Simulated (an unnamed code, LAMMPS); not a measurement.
# Al2O3 with crystalline order left by the classical run (155 atoms): from LDA to hybrid functionals

What does exact exchange change in Al2O3 with crystalline order left by the classical run (155 atoms)?

Calculated with the unnamed code; Kohn-Sham DFT, PBE, PAW (set soft_2), plane waves.

Measured values to set the calculation against. The mean number of oxygen atoms around aluminium in anodized alumina glass was determined from the peak areas of a solid-state aluminium NMR spectrum (“Structure of alumina glass”, 2022, PMC8752723): number of O about Al 4.73.

## Step 1: The structure

The cell holds 155 atoms: 62 Al and 93 O. Its edges and angles: a = 11.340 Å, b = 11.340 Å, c = 11.340 Å, α = 90.0°, β = 90.0°, γ = 90.0°. 155 atoms (62 Al, 93 O) placed at random at 3.6 g/cm³, melted at 5000 K for 10 ps at fixed volume with the Morse and Coulomb pair potential with partial charges (Pedone, Malavasi, Menziani, Cormack and Segre, J. Phys. Chem. B 110, 11780 (2006)). Quenched from 5000 K to 300 K at 20 K/ps and fixed volume, held 5 ps, then minimised at fixed cell.

Limits known from the start: The quench rate of 20 K/ps is orders of magnitude faster than experiment, which tends to freeze in extra defects. The starting topology of bonds comes from the classical model, and needn't be the one that DFT or experiment would give. The Brillouin zone is sampled at Γ only, in a cell whose shortest periodic width is 11 Å.

## Step 2: Making the structure

A classical potential supplies the starting structure, since it reaches far longer times than DFT.

This step: classical MD, Morse and Coulomb pair potential with partial charges (Pedone, Malavasi, Menziani, Cormack and Segre, J. Phys. Chem. B 110, 11780 (2006)) (LAMMPS 22 Jul 2025 - Update 4).

Contents of in.lmp:

```
# melt-quench of Al62O93
units metal
atom_style charge
boundary p p p
region box block 0 11.3402 0 11.3402 0 11.3402
create_box 2 box
mass 1 26.9815   # Al
mass 2 15.9990   # O
create_atoms 1 random 62 207889 NULL overlap 1.5 maxtry 2000
create_atoms 2 random 93 207896 NULL overlap 1.5 maxtry 2000
pair_style hybrid/overlay pedone 5.5 coul/long 8.0
pair_coeff * * coul/long
pair_coeff 1 2 pedone 0.361581 1.900442 2.164818 0.9   # Al-O
pair_coeff 2 2 pedone 0.042395 1.379316 3.618701 22   # O-O
set type 1 charge 1.8
set type 2 charge -1.2
kspace_style pppm 1.0e-4
neigh_modify delay 0 every 1 check yes
thermo_style custom step time temp pe press density
thermo_modify norm yes
timestep 0.002
thermo 100
min_style cg
minimize 1e-4 1e-4 200 2000
reset_timestep 0
velocity all create 5000 207890 mom yes dist gaussian
fix lim all nve/limit 0.05
fix lan all langevin 5000 5000 0.2 207891 zero yes
thermo 500
run 1000 post no
unfix lim
unfix lan
thermo 833
fix md all nvt temp 5000 5000 0.2
run 5000 post no
unfix md
thermo 11750
fix md all nvt temp 5000 300 0.2
run 117500 post no
unfix md
thermo 1250
fix md all nvt temp 300 300 0.2
run 2500 post no
unfix md
thermo 100
min_style cg
minimize 0 1e-3 2000 20000
write_dump all custom glass.dump id type xs ys zs modify sort id
```

Started as:

```sh
$ lmp -in in.lmp -log none -nocite
```

Numbers of over 12 decimals in the logs are rounded to 6 here.

Output:

```text
LAMMPS (22 Jul 2025 - Update 4)
Created orthogonal box = (0 0 0) to (11.3402 11.3402 11.3402)
Created 62 atoms
Created 93 atoms
PPPM initialization ...
  G vector (1/distance) = 0.37865956
  grid = 12 12 12
  estimated relative force accuracy = 7.2540832e-05
   Step          Time           Temp          PotEng         Press         Density
         0   0              0             -2.0210866      1161726.6      3.5989718
        80   0.16           0             -13.537013      27616.505      3.5989718
Minimization stats:
  Stopping criterion = energy tolerance
  Energy initial, next-to-last, final =
     -2.02108657828282  -13.5362422161718  -13.5370134706822
  Force two-norm initial, final = 398.42164 1.9112496
  Iterations, force evaluations = 80 107
   Step          Time           Temp          PotEng         Press         Density
         0   0              5000          -13.537013      100513.95      3.5989718
       500   1              2376.5912     -13.304978      64768.895      3.5989718
      1000   2              2063.4099     -13.349411      54688.287      3.5989718
   Step          Time           Temp          PotEng         Press         Density
[... 2 lines left out ...]
      2499   4.998          4561.5568     -12.746341      221367.61      3.5989718
      3332   6.664          4990.7804     -12.891869      203537.38      3.5989718
      4165   8.33           4949.7117     -12.927739      241723.03      3.5989718
      4998   9.996          4702.7268     -12.859677      192862.28      3.5989718
      5831   11.662         5479.4712     -12.887141      224077.13      3.5989718
[... 1 line left out ...]
   Step          Time           Temp          PotEng         Press         Density
[... 12 lines left out ...]
   Step          Time           Temp          PotEng         Press         Density
[... 2 lines left out ...]
    125000   250            331.92633     -13.651886     -60335.078      3.5989718
    126000   252            278.33855     -13.653366     -60204.887      3.5989718
   Step          Time           Temp          PotEng         Press         Density
    126000   252            278.33855     -13.653366     -60204.887      3.5989718
    126014   252.028        278.33855     -13.692569     -74221.199      3.5989718
Minimization stats:
  Stopping criterion = linesearch alpha is zero
  Energy initial, next-to-last, final =
     -13.6533663952956  -13.6925687630982  -13.6925687630982
  Force two-norm initial, final = 15.011514 0.59341871
  Iterations, force evaluations = 14 61
```

## Step 3: Plane-wave single point

This run is the reference for what follows, at a cutoff of 420 eV.

Contents of input.yaml:

```yaml
crystal:
  lattice:
    - [11.3402, 0.0, 0.0]
    - [0.0, 11.3402, 0.0]
    - [0.0, 0.0, 11.3402]
  atoms:
    - { symbol: Al, position: [0.2753, 0.71622, 0.25129] }
    - { symbol: Al, position: [0.59084, 0.65857, 0.3361] }
    - { symbol: Al, position: [0.83381, 0.1439, 0.60397] }
    - { symbol: Al, position: [0.01082, 0.78214, 0.51867] }
    - { symbol: Al, position: [0.54992, 0.50673, 0.56435] }
    - { symbol: Al, position: [0.39747, 0.45847, 0.15159] }
    - { symbol: Al, position: [0.77221, 0.27565, 0.90916] }
    - { symbol: Al, position: [0.1022, 0.07657, 0.11857] }
    - { symbol: Al, position: [0.47082, 0.11201, 0.87087] }
    - { symbol: Al, position: [0.95528, 0.38836, 0.77289] }
    - { symbol: Al, position: [0.98461, 0.66903, 0.79339] }
    - { symbol: Al, position: [0.80855, 0.65011, 0.61917] }
    - { symbol: Al, position: [0.59123, 0.59283, 0.01342] }
    - { symbol: Al, position: [0.33264, 0.524, 0.45879] }
    - { symbol: Al, position: [0.6608, 0.51443, 0.772] }
    - { symbol: Al, position: [0.18224, 0.97316, 0.36015] }
    - { symbol: Al, position: [0.9126, 0.06641, 0.33135] }
    - { symbol: Al, position: [0.81311, 0.40842, 0.59043] }
    - { symbol: Al, position: [0.48827, 0.76997, 0.14424] }
    - { symbol: Al, position: [0.47339, 0.37765, 0.88517] }
    - { symbol: Al, position: [0.65217, 0.0049, 0.74624] }
    - { symbol: Al, position: [0.93054, 0.03861, 0.85306] }
    - { symbol: Al, position: [0.17686, 0.17769, 0.80152] }
    - { symbol: Al, position: [0.56442, 0.76894, 0.60977] }
    - { symbol: Al, position: [0.57049, 0.25376, 0.10864] }
    - { symbol: Al, position: [0.8406, 0.88787, 0.65224] }
    - { symbol: Al, position: [0.09447, 0.0234, 0.62185] }
    - { symbol: Al, position: [0.20294, 0.46906, 0.8623] }
    - { symbol: Al, position: [0.74676, 0.26371, 0.36612] }
    - { symbol: Al, position: [0.2964, 0.69272, 0.00056] }
    - { symbol: Al, position: [0.28088, 0.18311, 0.49873] }
    - { symbol: Al, position: [0.28734, 0.75157, 0.52817] }
    [... 117 atom lines left out ...]
    - { symbol: O, position: [0.53892, 0.13115, 0.19949] }
    - { symbol: O, position: [0.32764, 0.59573, 0.12805] }
    - { symbol: O, position: [0.12278, 0.38428, 0.24378] }
    - { symbol: O, position: [0.32914, 0.07668, 0.10144] }
    - { symbol: O, position: [0.99409, 0.15009, 0.5831] }
    - { symbol: O, position: [0.67373, 0.62195, 0.87958] }
kpoints:
  mp_grid: { grid: [1, 1, 1] }
hamiltonian:
  xc: pbe
scf:
  occupations: { method: fermi_dirac, width: 0.025 }
output:
  forces: true
  stress: true
  populations: true
  dos:
    method: { smearing: { sigma: 0.08 } }
    de: 0.1
    projected: { site_lists: { Al: [Al], O: [O] } }
  eigenvalues: true
  write_density: true
  write_potential: true
  volumetric_format: npy
```

Started as:

```sh
$ dft run input.yaml --threads 4 --pin off --max-ram 8192MiB --backend cpu --events-out ev --progress --plain --runs-dir out
```

Output:

```text
Engine: dft, x86_64-unknown-linux-gnu
Pseudopotentials: kind: paw
Pseudopotential: Al, paw, valence charge 3, recommended cutoff 420 eV (normal), Al.paw
Pseudopotential: O, paw, valence charge 6, recommended cutoff 420 eV (normal), O.paw
[... 5 lines on functional and potentials left out ...]
Crystal: 155 atoms, lattice volume = 1458.351 Å³
Basis set: ecut = 420 eV, 28425 PW (Γ), exchange–correlation on 160×160×160 points (8 copies of the dense FFT grid, shifted against one another)
Bands: 527, of which v1, the nominal top of the filled ones, is band 372 counted from 1 (371 counted from 0)
Symmetry: 1 space group operations
Space group: P1 (ITA 1), of the structure as read, at distance tolerance 1.1e-4 Å
k-points: 1
[... 5 lines on functional and potentials left out ...]
Initial density: superposition of atomic densities (neutral atoms: chi_scale 0, normalization atom), corrected by the library's trained network
Initial wavefunctions: pseudopotential atomic-orbital guess
Functional: x = pbe(κ = 0.804, μ = 0.219515), c = pbe(β = 0.066725)
SCF iter   1: F=—  HF=-86308.397892 eV  |F-HF|=—  |Δ(HF+E_count)|=         —  Δρ=2.45e-3  dr2=1.60e-1  ethr=1.77e-3  ⟨swp⟩=6.0  Hψ=2333  notcnv=0  defer=86
preconditioner: auto → Resta (q_TF=auto, 2.439 Å⁻¹)  ε∞=3.6  [insulator: Δε(μ)=4.196 eV  Ē_g=16.414 eV  σ=0.025 eV  W_gap=1.00  n_scr=364 (ndim 8)  ℏωp=26.5 eV  f_vac=0.002  D(μ)=0.00/eV (n_scr^D=0)  ε∞_Penn≈3.6]
SCF iter   2: F=—  HF=-86308.385244 eV  |F-HF|=—  |Δ(HF+E_count)|=   1.26e-2  Δρ=1.25e-3  dr2=6.36e-2  ethr=2.16e-5  ⟨swp⟩=2.0  Hψ=985  notcnv=0  defer=148
SCF iter   3: F=—  HF=-86308.377156 eV  |F-HF|=—  |Δ(HF+E_count)|=   8.09e-3  Δρ=4.33e-4  dr2=6.23e-3  ethr=8.55e-6  ⟨swp⟩=3.0  Hψ=598  notcnv=0  defer=148
SCF iter   4: F=—  HF=-86308.375256 eV  |F-HF|=—  |Δ(HF+E_count)|=   1.90e-3  Δρ=1.61e-4  dr2=6.08e-4  ethr=8.37e-7  ⟨swp⟩=2.0  Hψ=659  notcnv=0  defer=148
SCF iter   5: F=—  HF=-86308.375115 eV  |F-HF|=—  |Δ(HF+E_count)|=   1.41e-4  Δρ=4.15e-5  dr2=2.84e-5  ethr=8.17e-8  ⟨swp⟩=2.0  Hψ=576  notcnv=0  defer=148
SCF iter   6: F=—  HF=-86308.374089 eV  |F-HF|=—  |Δ(HF+E_count)|=   1.03e-3  Δρ=1.50e-5  dr2=2.72e-6  ethr=3.81e-9  ⟨swp⟩=2.0  Hψ=899  notcnv=0  defer=148
SCF iter   7: F=—  HF=-86308.374089 eV  |F-HF|=—  |Δ(HF+E_count)|=   1.69e-9  Δρ=4.37e-6  dr2=2.40e-7  ethr=3.66e-10  ⟨swp⟩=2.0  Hψ=698  notcnv=0  defer=148
SCF iter   8: F=-86308.374089 eV  HF=-86308.374089 eV  |F-HF|=7.90e-9  |Δ(HF+E_count)|=   4.30e-8  Δρ=1.26e-6  dr2=1.84e-8  ethr=1.34e-11  ⟨swp⟩=22.0  Hψ=4788  notcnv=0
SCF 1 converged in 8 iterations: F = -86308.374089 eV  dr2 = 1.84e-8
  greatest PAW one-centre occupation: 0.866 electrons in one spin orbital (limit 2), on the O atom at site 78 (counted from 0), in its partial waves of l = 0
SCF converged after 8 iterations
Free energy (F): -86308.374089 eV
Harris-Foulkes:  -86308.374089 eV  (|F-HF|=7.90e-9)
Internal energy: -86308.374089 eV  (E = F + TS)
E sigma→0 (E₀):  -86308.374089 eV
Fermi energy:    9.342918 eV
--- Per-component energies (eV) ---
  E_band       = 169.950465
  E_kinetic    = 18257.695520
  E_local      = -33716.879525  (includes V_loc(G=0)·N_el)
  E_nonlocal   = 5049.701681
  E_hartree    = 12478.961349
  E_xc         = -9476.535082
  E_vxc        = -10755.141955  (∫ρ·V_xc dr)
  E_paw        = -43743.897547  (= ΣΔE_a)
  E_vpaw       = -3623.579777  (= ΣTr[D̂ρ^β])
  E_aug_tail   = 0.235086  (compensation charges beyond the density's cutoff)
  E_ewald      = -35157.655573
  E_smearing   = -0.000000  (= −TS)
  E_closure    = 0.000000  (closes the sum)
  Σ components = -86308.374089   (vs F -86308.374089, Δ=0.00e0)
--- Forces (eV/Å), atoms counted from 1 ---
  atom   1  Al     0.22116071    -0.39924625    -0.41178019
  atom   2  Al    -0.19021226    -0.09760261    -0.06355192
  atom   3  Al    -0.24831977     0.06527569    -0.29289569
  atom   4  Al    -0.10301242     0.09676396     0.21490143
  atom   5  Al    -0.35484247     0.01494259     0.34357342
  atom   6  Al     0.30198023    -0.43862710    -0.02967214
  atom   7  Al    -0.11584918    -0.17352749    -0.80967304
  atom   8  Al     0.17819198     0.04379047    -0.04542064
  atom   9  Al     0.36817740     0.09321323    -0.70439122
  atom  10  Al    -0.24164441     0.19328855    -0.48557106
  atom  11  Al    -0.40822696    -0.17250450    -0.81983176
  atom  12  Al     0.40183021    -0.26522190     0.47433027
  atom  13  Al     0.10150603     0.33586278    -0.04643084
  atom  14  Al     0.60293278    -0.28460306     0.33926319
[...]
atom 154  O      0.12046108    -0.48353913     0.39268387
  atom 155  O      0.11719211     0.66402191     0.58041485
  max |Σ_I F_I| component: 1.06e-4 eV/Å
--- Stress (GPa, compression-positive) ---
        4.260831      -2.660017       1.123656
       -2.660008       2.425550       2.296116
        1.123655       2.296103       9.977296
  P = ⅓ Tr σ = 5.5546 GPa (55.546 kbar)
--- Band table (eV) ---
  k-point 0: bands = ["-12.5185", "-12.1943", "-12.0708", "-12.0115", [... 511 levels ...], "18.8889", "18.8961", "18.9238", "18.9582", "18.9999", "19.0446", "19.0522", "19.0804", "19.1229", "19.1437", "19.1771", "19.2145"]
--- Löwdin populations: 155 sites ---
  site symbol       q [e]
     0     Al      1.6665
     1     Al      1.6550
     2     Al      1.7328
[...]
154      O      6.8379
  spilling = 0.008123 (of n_electrons = 744.000000)
```

The job ended after 20 s (4 threads of Intel Xeon Platinum 8375C at 2.90GHz (Ice Lake), shared host; peak memory 2.4 GiB).

Read from the output:

* free energy: -86308.3741 eV
* free energy per atom: -556.8282 eV/atom
* SCF cycles: 8
* pressure: 5.555 GPa
* r.m.s. force component: 0.4363 eV/Å
* longest force: 1.544 eV/Å
* Fermi energy: 9.343 eV
* gap (highest filled to lowest empty level): 4.098 eV
* spilling of the projection: 0.008123

The r.m.s. force component of 0.44 eV/Å and the pressure of 5.6 GPa set the scale for the differences below.

(Continued in part 2 of 3.)

[Logs are printed without paths, hosts, clocks, repeated set-up lines and the standing remarks that a program may print on its own settings, such as how far it seeks lower states.]

[Hosts, paths, dates, database ids (printed as entryN), source tags and the programs' standing remarks are cut or masked in the printed files.]
